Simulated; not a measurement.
**Collinear magnetic orders of SiNi**

A self-consistent run ends on one state, which hangs on the start. Several orders of SiNi are therefore started and their energies compared.

Method: PBEsol; plane-wave spin-polarised DFT, collinear, default PAW files, self-consistent single point.

Report form: the programs' logs are mostly left out.

### 1. The structure

The structure is orthorhombic, space group Pnma (No. 62). Conventional cell: a = 5.173 Å, b = 3.338 Å, c = 5.605 Å, α = 90.00°, β = 90.00°, γ = 90.00°. Si has 6 Ni at 2.28 to 2.40 Å nearest. Ni has 6 Si at 2.28 to 2.40 Å nearest. Farther neighbours are not listed.

### 2. Start 1: ferro ++++

The first start has every moment pointing the same way.

Input file input.yaml:

```yaml
crystal:
  lattice:
    - [5.1731, 0.0, 0.0]
    - [0.0, 3.3381, 0.0]
    - [0.0, 0.0, 5.6049]
  atoms:
    - { symbol: Si, position: [0.32128, 0.75, 0.0825] }
    - { symbol: Si, position: [0.17872, 0.25, 0.5825] }
    - { symbol: Si, position: [0.82128, 0.75, 0.4175] }
    - { symbol: Si, position: [0.67872, 0.25, 0.9175] }
    - { symbol: Ni, position: [0.00779, 0.25, 0.18752], spin: 1.0 }
    - { symbol: Ni, position: [0.49221, 0.75, 0.68752], spin: 1.0 }
    - { symbol: Ni, position: [0.50779, 0.25, 0.31248], spin: 1.0 }
    - { symbol: Ni, position: [0.99221, 0.75, 0.81248], spin: 1.0 }
magnetization:
  spin_polarized: true
kpoints:
  mp_grid: { grid: [10, 14, 8] }
hamiltonian:
  xc: pbesol
scf:
  occupations: { method: fermi_dirac, width: 0.05 }
  lower_state_search: "off"
checkpoint:
  write: ground.run
  compress: false
  write_wavefunctions: false
  write_every: 100000
```

On the command line:

```console
> dft run input.yaml --threads 4 --pin off --max-ram 15360MiB --backend cpu --events-out ev --progress --plain --runs-dir out
```

Elapsed: 64 s, on 4 threads of Arm Neoverse V2, shared host; peak memory 1.7 GiB.

The site moment vanishes on all atoms.

The run ends non-magnetic by the rule used here (no moment over 0.15 μB; the largest is 0.000).

### 3. Run 2 (antiferro ++−−)

Opposed moments come next; the k mesh has the same density, so that energies compare.

Edit input.yaml of step 2 so:

```diff
@@ -12,4 +12,4 @@
     - { symbol: Ni, position: [0.49221, 0.75, 0.68752], spin: 1.0 }
-    - { symbol: Ni, position: [0.50779, 0.25, 0.31248], spin: 1.0 }
-    - { symbol: Ni, position: [0.99221, 0.75, 0.81248], spin: 1.0 }
+    - { symbol: Ni, position: [0.50779, 0.25, 0.31248], spin: -1.0 }
+    - { symbol: Ni, position: [0.99221, 0.75, 0.81248], spin: -1.0 }
 magnetization:
```

Elapsed: 1.9 min, on 4 threads; peak memory 1.8 GiB.

The site moment vanishes on all atoms.

The run ends non-magnetic by the rule used here (no moment over 0.15 μB; the largest is 0.000).

### 4. Order 3, typed as antiferro +−−+

A self-consistent run from these starting moments shows which magnetic state they lead to.

input.yaml, the sections that differ from step 3:

```yaml
crystal:
  lattice:
    - [5.1731, 0.0, 0.0]
    - [0.0, 3.3381, 0.0]
    - [0.0, 0.0, 5.6049]
  atoms:
    - { symbol: Si, position: [0.32128, 0.75, 0.0825] }
    - { symbol: Si, position: [0.17872, 0.25, 0.5825] }
    - { symbol: Si, position: [0.82128, 0.75, 0.4175] }
    - { symbol: Si, position: [0.67872, 0.25, 0.9175] }
    - { symbol: Ni, position: [0.00779, 0.25, 0.18752], spin: 1.0 }
    - { symbol: Ni, position: [0.49221, 0.75, 0.68752], spin: -1.0 }
    - { symbol: Ni, position: [0.50779, 0.25, 0.31248], spin: -1.0 }
    - { symbol: Ni, position: [0.99221, 0.75, 0.81248], spin: 1.0 }
# magnetization, kpoints, hamiltonian, scf, checkpoint: as in step 3
```

Run time: 93 s. Hardware: 4 threads; peak memory 2.2 GiB.

The site moment vanishes on all atoms.

The run ends non-magnetic by the rule used here (no moment over 0.15 μB; the largest is 0.000).

### 5. Run 4 (antiferro q=(1/2,0,0) +−+−+−+−)

Wavevectors q are in fractions of the reciprocal vectors of the first cell as typed.

This order needs a doubled cell of 16 atoms.

Input file input.yaml:

```yaml
crystal:
  lattice:
    - [10.3462, 0.0, 0.0]
    - [0.0, 3.3381, 0.0]
    - [0.0, 0.0, 5.6049]
  atoms:
    - { symbol: Si, position: [0.16064, 0.75, 0.0825] }
    - { symbol: Si, position: [0.66064, 0.75, 0.0825] }
    - { symbol: Si, position: [0.08936, 0.25, 0.5825] }
    - { symbol: Si, position: [0.58936, 0.25, 0.5825] }
    - { symbol: Si, position: [0.41064, 0.75, 0.4175] }
    - { symbol: Si, position: [0.91064, 0.75, 0.4175] }
    - { symbol: Si, position: [0.33936, 0.25, 0.9175] }
    - { symbol: Si, position: [0.83936, 0.25, 0.9175] }
    - { symbol: Ni, position: [0.003895, 0.25, 0.18752], spin: 1.0 }
    - { symbol: Ni, position: [0.503895, 0.25, 0.18752], spin: -1.0 }
    - { symbol: Ni, position: [0.246105, 0.75, 0.68752], spin: 1.0 }
    - { symbol: Ni, position: [0.746105, 0.75, 0.68752], spin: -1.0 }
    - { symbol: Ni, position: [0.253895, 0.25, 0.31248], spin: 1.0 }
    - { symbol: Ni, position: [0.753895, 0.25, 0.31248], spin: -1.0 }
    - { symbol: Ni, position: [0.496105, 0.75, 0.81248], spin: 1.0 }
    - { symbol: Ni, position: [0.996105, 0.75, 0.81248], spin: -1.0 }
magnetization:
  spin_polarized: true
kpoints:
  mp_grid: { grid: [5, 14, 8] }
hamiltonian:
  xc: pbesol
scf:
  occupations: { method: fermi_dirac, width: 0.05 }
  lower_state_search: "off"
checkpoint:
  write: ground.run
  compress: false
  write_wavefunctions: false
  write_every: 100000
```

It took 2 min on 4 threads; peak memory 3.6 GiB.

The run ends non-magnetic by the rule used here (no moment over 0.15 μB; the largest is 0.000).

### 6. Outcome

* lowest state found: non-magnetic
* starts that kept a moment: 0 of 4

**Reading.** None of the 4 starts keeps a moment, so these runs find no magnetism at this level; orders in larger cells may still exist. The runs' energies spread over under 0.001 meV an atom.

**Limits.** Only free energies at a smearing of 0.05 eV are compared; with states at the Fermi level the differences shift at zero width. Only the starts of this study were tried, which is no proof of the ground state: further patterns and wavevectors are not in the ranking. The cell is a database entry; whether it is the phase that this substance takes at low temperature was not checked, so the results belong to this structure alone. The program's own search for lower states was off in the run that this rests on.

[Logs and program files are shortened in this print: banners, set-up blocks, solver, clock and traceback lines can be left out without a mark of their own.]

[Logs are printed without paths, hosts, clocks, repeated set-up lines and the standing remarks that a program may print on its own settings, such as how far it seeks lower states.]

[Hosts, paths, dates, database ids (printed as entryN), source tags and the programs' standing remarks are cut or masked in the printed files.]

[Where a cell is said to come from a database of computed structures, the database is the Materials Project.]
